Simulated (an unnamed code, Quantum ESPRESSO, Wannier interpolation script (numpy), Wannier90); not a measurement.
# CdAg: spin Hall conductivity from Wannier functions

Wanted: a Wannier model of CdAg with spin–orbit coupling and its spin Hall conductivity.

Method: PBE, plane waves, spinors with spin–orbit coupling; Wannier interpolation on the unnamed code's states.

### 1. The starting structure

The structure is trigonal, space group R-3m (No. 166). Conventional cell: a = 3.021 Å, b = 3.021 Å, c = 14.350 Å, α = 90.00°, β = 90.00°, γ = 120.00°. Nearest to Cd lie 6 Ag at 2.96 Å and 6 Cd at 3.02 Å. Ag has 6 Cd at 2.96 Å and 6 Ag at 3.02 Å nearest. Farther neighbours are not listed.

The cell is taken from the Materials Project. The cell comes from a database of computed structures and need not be a phase that has been made.

### 2. SCF on spinors

A spin Hall current needs spin–orbit coupling here, so the states are spinors from the start. The run fixes the density and the energy scale for the windows of the Wannier step. A path through the zone is solved too, as a test for the model.

The input, input.yaml:

```yaml
crystal:
  lattice:
    - [1.5107047226, 0.8722057783, 4.7833891744]
    - [-1.5107047226, 0.8722057783, 4.7833891744]
    - [0.0, -1.7444115566, 4.7833891744]
  atoms:
    - { symbol: Cd, position: [0.5, 0.5, 0.5] }
    - { symbol: Ag, position: [0.0, 0.0, 0.0] }
kpoints:
  mp_grid: { grid: [8, 8, 8] }
  band_path:
    path:
      - [0.0, 0.0, 0.0]
      - [0.5, 0.5, 0.5]
      - [0.811167951, 0.188832049, 0.5]
      - [0.5, -0.188832049, 0.188832049]
      - [0.5, 0.0, 0.0]
      - [0.0, 0.0, 0.0]
    npoints: 15
scf:
  occupations: { method: fermi_dirac, width: 0.05 }
  n_extra_bands: 15
  max_iter: 120
  lower_state_search: "off"
hamiltonian:
  xc: pbe
  pseudopotentials: { kind: paw_fr, paw: { folder: soft_1 } }
magnetization:
  noncollinear: true
  spin_orbit: true
output:
  write_bands: true
  eigenvalues: true
checkpoint:
  write: ck
```

On the command line:

```console
> dft run input.yaml --threads 4 --pin off --max-ram 9216MiB --backend cpu --events-out ev --progress --plain --runs-dir out
```

Numbers of over 12 decimals in the logs are rounded to 6 here.

Output:

```text
basis.fft_grid_basis auto: the FFT boxes are laid along the combinations [[1, 0, -1], [0, 1, -1], [0, 0, 1]] of the cell's own vectors, 3.021, 3.021 and 5.092 Å long. The dense box has 24×24×36 points. Along the cell's own vectors, as sized, it would have 36×36×36, 2.25 times as many. Of the 12 symmetry operations that the crystal satisfies within crystal.symmetry.tolerance (time reversal apart; of a slab, those that [...]
scf.n_extra_bands = 15 over 39 filled bands (N_el = 39.0): the run solves 54 bands
Engine: dft, aarch64-unknown-linux-gnu
Pseudopotentials: kind: paw_fr
Pseudopotential: Cd, paw, valence charge 20, recommended cutoff 420 eV (normal), soft_1/Cd.paw
Pseudopotential: Ag, paw, valence charge 19, recommended cutoff 420 eV (normal), soft_1/Ag.paw
Functional definition: PBE
  parameter kappa = 0.804
  parameter beta = 0.066725
  exchange = pbe_x(kappa = kappa, mu = beta*pi^2/3)
  correlation = pbe_c(beta = beta)
non-collinear run that drives no moment, with spin-orbit: no starting moment large enough to seed its density (crystal.atoms[].spin), no starting occupations that ask for one, no magnetisation constraint and no magnetic field, so the semilocal B_xc is pinned to zero
Crystal: 2 atoms, lattice volume = 37.817 Å³
Basis set: ecut = 420 eV, 717 PW (Γ), FFT grids on a1−a3, a2−a3, a3
Bands: 54, of which v1, the nominal top of the filled ones, is band 39 counted from 1 (38 counted from 0)
Symmetry: 12 space group operations + 12 with time reversal
Magnetic group: BNS 166.98 (UNI 1328), of the structure as read, at distance tolerance 3.4e-5 Å
k-points: 65 of 512
Projection manifold: j_resolved (fully-relativistic pseudo-atomic orbitals)
Non-local potential: Cd, projectors of the file, resolved by j, l = 0: 3, l = 1: 4, l = 2: 4, l = 3: 2
Non-local potential: Ag, projectors of the file, resolved by j, l = 0: 3, l = 1: 4, l = 2: 4, l = 3: 2
PAW form: soft (Blöchl's): semilocal exchange-correlation on the pseudo side does not see the compensation charge
PAW one-centre angular grid: Cd, 590 points (default); XC on 64 Gauss nodes
PAW one-centre angular grid: Ag, 590 points (default); XC on 96 Gauss nodes
Initial density: superposition of atomic densities (chi_scale 0.1, normalization cell, long waves kept (reshape's long-wave potential 0.00 eV rms))
Initial wavefunctions: pseudopotential atomic-orbital guess
Functional: x = pbe(κ = 0.804, μ = 0.219515), c = pbe(β = 0.066725)
SCF iter   1: F=—  HF=-15850.954307 eV  |F-HF|=—  |Δ(HF+E_count)|=         —  Δρ=8.29e-2  dr2=3.33e0  dr2_m=0.00e0 (ungated)  ethr=3.10e-3  |M|=0.00e0 ∫|m|=0.00e0 μB  |m|>n=0.0e0 m-floor=0.0e0 τ_xc=0.0e0  β_m=0.30  ⟨swp⟩=6.9  Hψ=8262  notcnv=0  defer=144
preconditioner: auto → Kerker (q_TF=auto, 2.742 Å⁻¹)  [metal: Δε(μ)=0.053 eV  Ē_g=15.198 eV  σ=0.050 eV  W_gap=0.26  n_scr=16 (ndim 8)  ℏωp=29.0 eV  f_vac=0.000  D(μ)=0.78/eV (n_scr^D=2)]
spin=Noncollinear: Kerker preconditioning applied to the charge; magnetization (m_x, m_y, m_z) channels mix plain (no charge-response kernel on spin).
SCF iter   2: F=—  HF=-15850.435762 eV  |F-HF|=—  |Δ(HF+E_count)|=   5.19e-1  Δρ=4.12e-2  dr2=9.39e-1  dr2_m=0.00e0 (ungated)  ethr=3.10e-3  |M|=0.00e0 ∫|m|=0.00e0 μB  |m|>n=0.0e0 m-floor=0.0e0 τ_xc=0.0e0  β_m=0.45  ⟨swp⟩=2.0  Hψ=2485  notcnv=0  defer=532
preconditioner: auto → none  [insulator: Δε(μ)=0.210 eV  Ē_g=15.371 eV  σ=0.050 eV  W_gap=0.65  n_scr=16 (ndim 8)  ℏωp=29.0 eV  f_vac=0.000  D(μ)=0.83/eV (n_scr^D=2)  ε∞_Penn≈4.5]
SCF iter   3: F=—  HF=-15850.226553 eV  |F-HF|=—  |Δ(HF+E_count)|=   2.09e-1  Δρ=1.03e-2  dr2=2.25e-2  dr2_m=0.00e0 (ungated)  ethr=2.41e-3  |M|=0.00e0 ∫|m|=0.00e0 μB  |m|>n=0.0e0 m-floor=0.0e0 τ_xc=0.0e0  β_m=0.60  ⟨swp⟩=2.0  Hψ=2146  notcnv=0  defer=534
SCF iter   4: F=—  HF=-15850.230194 eV  |F-HF|=—  |Δ(HF+E_count)|=   3.64e-3  Δρ=3.07e-3  dr2=3.52e-3  dr2_m=0.00e0 (ungated)  ethr=5.76e-5  |M|=0.00e0 ∫|m|=0.00e0 μB  |m|>n=0.0e0 m-floor=0.0e0 τ_xc=0.0e0  β_m=0.58  ⟨swp⟩=2.0  Hψ=3238  notcnv=0  defer=534
SCF iter   5: F=—  HF=-15850.230081 eV  |F-HF|=—  |Δ(HF+E_count)|=   1.13e-4  Δρ=1.02e-3  dr2=2.66e-4  dr2_m=0.00e0 (ungated)  ethr=9.02e-6  |M|=0.00e0 ∫|m|=0.00e0 μB  |m|>n=0.0e0 m-floor=0.0e0 τ_xc=0.0e0  β_m=0.56  ⟨swp⟩=2.2  Hψ=2707  notcnv=0  defer=534
SCF iter   6: F=—  HF=-15850.230118 eV  |F-HF|=—  |Δ(HF+E_count)|=   3.67e-5  Δρ=3.95e-4  dr2=6.87e-5  dr2_m=0.00e0 (ungated)  ethr=6.82e-7  |M|=0.00e0 ∫|m|=0.00e0 μB  |m|>n=0.0e0 m-floor=0.0e0 τ_xc=0.0e0  β_m=0.63  ⟨swp⟩=2.1  Hψ=2537  notcnv=0  defer=534
SCF iter   7: F=—  HF=-15850.230129 eV  |F-HF|=—  |Δ(HF+E_count)|=   1.17e-5  Δρ=5.89e-5  dr2=1.86e-6  dr2_m=0.00e0 (ungated)  ethr=1.76e-7  |M|=0.00e0 ∫|m|=0.00e0 μB  |m|>n=0.0e0 m-floor=0.0e0 τ_xc=0.0e0  β_m=0.68  ⟨swp⟩=2.2  Hψ=2035  notcnv=0  defer=534
SCF iter   8: F=-15850.230129 eV  HF=-15850.230129 eV  |F-HF|=1.24e-8  |Δ(HF+E_count)|=   1.54e-7  Δρ=1.11e-5  dr2=4.34e-8  dr2_m=0.00e0 (ungated)  ethr=2.56e-10  |M|=0.00e0 ∫|m|=0.00e0 μB  |m|>n=0.0e0 m-floor=0.0e0 τ_xc=0.0e0  ⟨swp⟩=7.8  Hψ=7411  notcnv=0
SCF 1 converged in 8 iterations: F = -15850.230129 eV  dr2 = 4.34e-8
  greatest PAW one-centre occupation: 1.001 electrons in one spin orbital (limit 2), on the Ag atom at site 1 (counted from 0), in its partial waves of l = 0
NSCF: frozen V_eff on 76 k-points
SCF converged after 8 iterations
Magnetization: |M| = 0.0000 μB,  M = (+0.0000, +0.0000, +0.0000) μB
Absolute magnetization: 0.0000 μB (∫|m|)
  site 0: m = (+0.0000, +0.0000, +0.0000) μB, |m| = 0.0000 μB  (R = 1.22 Å)
  site 1: m = (+0.0000, +0.0000, +0.0000) μB, |m| = 0.0000 μB  (R = 1.22 Å)
Free energy (F): -15850.230129 eV
Harris-Foulkes:  -15850.230129 eV  (|F-HF|=1.24e-8)
Internal energy: -15850.224917 eV  (E = F + TS)
E sigma→0 (E₀):  -15850.227523 eV
Entropy (-TS):   -0.005212 eV (-2.606 meV/atom)
Fermi energy:    16.300634 eV
--- Per-component energies (eV) ---
  E_band       = -623.449330
  E_kinetic    = 905.416332
  E_local      = -4965.826331  (includes V_loc(G=0)·N_el)
  E_nonlocal   = 150.804568
  E_hartree    = 2368.305801
  E_xc         = -315.794639
  E_vxc        = -397.732699  (∫ρ·V_xc dr)
  E_paw        = -8056.106708  (= ΣΔE_a)
  E_vpaw       = -1052.731748  (= ΣTr[D̂ρ^β])
  E_aug_tail   = 0.000729  (compensation charges beyond the density's cutoff)
  E_ewald      = -5937.024669
  E_smearing   = -0.005212  (= −TS)
  E_closure    = 0.000000  (closes the sum)
  Σ components = -15850.230129   (vs F -15850.230129, Δ=0.00e0)
--- Band table (eV; the first three rows and the last of 65) ---
  k-point 0: bands = [... 35 lower, 12.1863, 12.4369, 12.4369, 14.8128, 14.8128, 17.7194, 17.7194, 29.5807, ... 11 higher]
  k-point 1: bands = [... 35 lower, 11.9180, 12.3028, 12.3028, 15.4949, 15.4949, 18.0400, 18.0400, 27.3349, ... 11 higher]
  k-point 2: bands = [... 35 lower, 12.0659, 12.2995, 12.2995, 16.6668, 16.6668, 19.3044, 19.3044, 22.9932, ... 11 higher]
  k-point 64: bands = [... 35 lower, 11.7274, 12.1286, 12.1286, 12.3446, 12.3446, 25.2775, 25.2775, 25.6394, ... 11 higher]
```

Wall time 12 s (4 threads of Arm Neoverse V1, shared host); peak memory 0.61 GiB; 45 s of CPU time.

This step gave:

```
Fermi energy : 16.30 eV
```

The run, held to time reversal, converged; its Fermi energy lies at 16.30 eV on this program's zero.

### 3. Wannier functions

The dense sums are done on a tight-binding model made from this coarse mesh. The frozen window covers the Fermi energy, where the model has to be best; the outer window reaches high to give the trial orbitals states to project on.

Trial orbitals: Cd 5s, Cd 5p, Cd 4d, Ag 5s, Ag 5p and Ag 4d (36 spinor functions). The windows are counted from the Fermi energy of the run before: outer to 35.0 eV above it, frozen to 3.0 eV.

input.yaml, the sections that differ from step 2:

```yaml
kpoints:
  mp_grid: { grid: [8, 8, 8] }
checkpoint:
  read: ck
output:
  wannier:
    kmesh: [5, 5, 5]
    projections:
      - { species: Cd, l: s, shell: 5 }
      - { species: Cd, l: p, shell: 5 }
      - { species: Cd, l: d, shell: 4 }
      - { species: Ag, l: s, shell: 5 }
      - { species: Ag, l: p, shell: 5 }
      - { species: Ag, l: d, shell: 4 }
    seedname: w
    disentanglement: { window: [6.19, 51.35], frozen_window: [6.19, 19.3] }
# crystal, scf, hamiltonian, magnetization: as in step 2
```

Output:

```text
[...]
Cd: the file doesn't list 5p, so it is added from the neutral free atom; the dataset's partial waves leave at most 4.7e-3 of an orbital's norm unspanned inside its sphere
Ag: the file doesn't list 5p, so it is added from the neutral free atom; the dataset's partial waves leave at most 1.5e-3 of an orbital's norm unspanned inside its sphere
[...]
Crystal: 2 atoms, lattice volume = 37.817 Å³
Basis set: ecut = 420 eV, 717 PW (Γ), FFT grids on a1−a3, a2−a3, a3
Bands: 54, of which v1, the nominal top of the filled ones, is band 39 counted from 1 (38 counted from 0)
[... 1 set-up line left out ...]
[...]
k-points: 65 of 512
Projection manifold: j_resolved (fully-relativistic pseudo-atomic orbitals)
[...]
Stability of the state it starts from, as read at its close in the noncollinear treatment: not read negative (Ritz values of 1 − χ₀K, real part plus size of imaginary part, from 0.98 to 1.2, by its mixing steps under the symmetry group of the SCF that read it)
[...]
iter 1 solved again at ethr=4.39e-6 eV; its pass at ethr=3.10e-3 eV (dr2=1.71e-3 eV) is discarded
SCF iter   1: F=—  HF=-15850.230130 eV  |F-HF|=—  |Δ(HF+E_count)|=         —  Δρ=1.12e-5  dr2=4.38e-8  dr2_m=0.00e0 (ungated)  ethr=4.39e-6  |M|=0.00e0 ∫|m|=0.00e0 μB  |m|>n=0.0e0 m-floor=0.0e0 τ_xc=0.0e0  β_m=0.30  ⟨swp⟩=2.8  Hψ=11445  notcnv=0
eigensolver tolerance schedule: the retry pair's looser diagonalisation over-reported the residual by 39068.60 of it (diagonalisation noise at an unbounded share of the residual, at the tolerance the schedule requests for it); recorded, not acted on — ethr = c·dr2/N_el stays at c = 1.0e-1
[...]
SCF iter   2: F=—  HF=-15850.230129 eV  |F-HF|=—  |Δ(HF+E_count)|=   1.20e-6  Δρ=7.28e-6  dr2=1.95e-8  dr2_m=0.00e0 (ungated)  ethr=1.12e-10  |M|=0.00e0 ∫|m|=0.00e0 μB  |m|>n=0.0e0 m-floor=0.0e0 τ_xc=0.0e0  β_m=0.56  ⟨swp⟩=5.5  Hψ=6330  notcnv=0
SCF iter   3: F=-15850.230129 eV  HF=-15850.230129 eV  |F-HF|=9.11e-10  |Δ(HF+E_count)|=   6.04e-9  Δρ=2.09e-6  dr2=2.21e-9  dr2_m=0.00e0 (ungated)  ethr=5.00e-11  |M|=0.00e0 ∫|m|=0.00e0 μB  |m|>n=0.0e0 m-floor=0.0e0 τ_xc=0.0e0  ⟨swp⟩=1.0  Hψ=4970  notcnv=0
SCF 1 converged in 3 iterations: F = -15850.230129 eV  dr2 = 2.21e-9
[...]
NSCF: frozen V_eff on 21 k-points
the Wannier pass solved 21 of the 125 points of its mesh, and has the states at the others by symmetry: states obtained by the crystal's operations at points that were solved too leave a residual of 7.31e-13 eV (read by the count's bands and the next), within 5.56e-6 eV
[...]
SCF converged after 3 iterations
Magnetization: |M| = 0.0000 μB,  M = (+0.0000, +0.0000, +0.0000) μB
Absolute magnetization: 0.0000 μB (∫|m|)
  site 0: m = (+0.0000, +0.0000, +0.0000) μB, |m| = 0.0000 μB  (R = 1.22 Å)
  site 1: m = (+0.0000, +0.0000, +0.0000) μB, |m| = 0.0000 μB  (R = 1.22 Å)
Free energy (F): -15850.230129 eV
[...]
Internal energy: -15850.224917 eV  (E = F + TS)
E sigma→0 (E₀):  -15850.227523 eV
Entropy (-TS):   -0.005212 eV (-2.606 meV/atom)
Fermi energy:    16.300622 eV
[...]
--- Band table (eV; the first three rows and the last of 65) ---
  k-point 0: bands = [... 35 lower, 12.1862, 12.4367, 12.4367, 14.8128, 14.8128, 17.7194, 17.7194, 29.5807, ... 11 higher]
  k-point 1: bands = [... 35 lower, 11.9179, 12.3027, 12.3027, 15.4948, 15.4948, 18.0400, 18.0400, 27.3349, ... 11 higher]
  k-point 2: bands = [... 35 lower, 12.0658, 12.2994, 12.2994, 16.6668, 16.6668, 19.3043, 19.3043, 22.9932, ... 11 higher]
  k-point 64: bands = [... 35 lower, 11.7272, 12.1284, 12.1284, 12.3445, 12.3445, 25.2774, 25.2774, 25.6394, ... 11 higher]
```

Wall time 32 s (4 threads); peak memory 1.1 GiB.

The run wrote the overlaps, projections and energies for the next step.

### 4. Berry-phase sums

Now the model is summed over the zone. Several meshes show the convergence; the finer ones use the symmetry of the state to skip equivalent points.

A script picks the subspace from the projections, lowers the spread by a short descent, and takes spin and orbital operators from the orthonormalised projections. Pairs of states closer than 0.02 eV are damped in the spin and orbital sums (the key broadening serves the optics alone). Meshes are rounded to multiples of the Wannier mesh, and the results are averaged over the point group, which imposes its zeros and equalities. The tops of the windows are set anew from the energies on the Wannier mesh. The key l_leaves_out drops the listed p shells from the orbital operator. 

The input, berry.in:

```
seed = w
model = projections
fermi_energy = 16.30063
temperature = 300
threads = 4
electrons = 23
meshes = 20 20 20  45 45 45  70 70 70
reduce_mesh = true
outer_window = 6.19 49.81
frozen_window = 6.19 19.30
subspace_iterations = 15
spread_steps = 150
start = atomic
l_leaves_out = 2 5  # p shells of the metals
broadening = 0.05
bands_file = bands.tsv
path = 0 0 0  0.5 0.5 0.5  0.81116795 0.18883205 0.5  0.5 -0.18883205 0.18883205  0.5 0 -0  0 0 0
check_window = 1.5
```

On the command line:

```console
> python berry.py berry.in
```

Output:

```text
Wannier interpolation of Berry-phase quantities

 bands 88, functions 36, k-points 125 (5 5 5), neighbours 8
 states in the outer window: 64 to 70; frozen: 24 to 26
 subspace: Omega_I = 26.4043 A^2 after 15 iterations; least singular value of the projections 1.10e-01; spread descent 45 steps; share on the trial orbitals 0.9935
 total spread 42.8125 A^2
   n      centre (A)                     spread (A^2)
   1    0.0000    0.0000    7.1751     1.6975
   2    0.0000    0.0000    7.1751     1.6975
   3    0.0000    0.0000    7.1751     2.0255
   4    0.0000    0.0000    7.1751     2.0255
   5    0.0000    0.0000    7.1751     1.8787
   6    0.0000    0.0000    7.1751     1.8787
[...]
sums are averaged over 24 operations of the point group (12 with time reversal)
 Fermi level of the model for 23 electrons at 300 K: 16.2827 eV (-18 meV from the typed one)

 bands on the path within 1.5 eV of the Fermi level: miss against the run's own, r.m.s. 89.4 meV, largest 174 meV (322 levels)
 model ready after 36 s

 anomalous Hall conductivity at the Fermi level (S/cm)
   mesh            T = 0: yz          zx          xy    |  T: yz          zx          xy       seconds   points summed
   20   20   20          0.0         0.0         0.0  |         0.0         0.0         0.0      11.1      8000
   45   45   45          0.0         0.0         0.0  |         0.0         0.0         0.0      14.7     10625
   70   70   70          0.0         0.0         0.0  |         0.0         0.0         0.0      47.6     36000
 mesh 20 20 20: spin Hall z:xy x:yz y:zx      18.9      75.4      78.3; orbital      70.1     -71.3     289.7; Nernst   0.000   0.000   0.000
 mesh 45 45 45: spin Hall z:xy x:yz y:zx      26.8      72.6      75.3; orbital      63.5     -63.0     309.0; Nernst   0.000   0.000   0.000
 mesh 70 70 70: spin Hall z:xy x:yz y:zx      23.2      65.3      67.7; orbital      66.6     -61.7     290.6; Nernst   0.000   0.000   0.000
 largest part removed by the averaging on the shifted mesh 20 20 20 (noise of model and mesh): ahc 0, shc 53, ohc 6

 at the Fermi level, T = 300 K: states below 22.997, density of states 0.565 /eV a cell
[...]
plasma energies xx yy zz (eV):    9.242    9.242    8.804
[...]
spin Hall conductivity ((hbar/e) S/cm); rows current, columns field
   x         0.1        0.0        0.0
             0.0       -0.1       65.3
             0.0      -67.7        0.0
   y         0.0       -0.1      -65.3
            -0.1        0.0        0.0
            67.7        0.0        0.0
   z         0.0       23.2        0.0
           -23.2        0.0        0.0
             0.0        0.0        0.0
 orbital (atom-centred) Hall conductivity ((hbar/e) S/cm); rows current, columns field
   x         6.8        0.0        0.0
             0.0       -6.8      -61.7
             0.0     -290.6        0.0
   y         0.0       -6.8       61.7
            -6.8        0.0        0.0
           290.6        0.0        0.0
   z         0.0       66.6        0.0
           -66.6        0.0        0.0
             0.0        0.0        0.0
[...]
done after 110 s
```

Run time: 1.8 min. Hardware: 4 threads; peak memory 0.63 GiB; 6 min of CPU time.

The model misses the run's bands near the Fermi energy by more than 50 meV r.m.s. or 400 meV, so its sums are not taken as properties.

Numbers from this step:

| Property | Result |
| --- | --- |
| least singular value of the projections | 0.1101 |
| miss along the path near the Fermi energy, r.m.s. | 0.08938 eV |
| miss along the path near the Fermi energy, largest | 0.1736 eV |

### 5. Summary of results

```
Hall conductivities : none obtained
```

**Reading.** No Hall value is taken from this chain: the model missed its limits, as told above.

[Logs and program files are shortened in this print: banners, set-up blocks, solver, clock and traceback lines can be left out without a mark of their own.]

[Logs are printed without paths, hosts, clocks, repeated set-up lines and the standing remarks that a program may print on its own settings, such as how far it seeks lower states.]

[Hosts, paths, dates, database ids (printed as entryN), source tags and the programs' standing remarks are cut or masked in the printed files.]

[Where a cell is said to come from a database of computed structures, the database is the Materials Project.]

[Lattice constants of own cells that a recipe calls measured were typed without a cited source.]

[This study's Quantum ESPRESSO runs used version 7.5.]
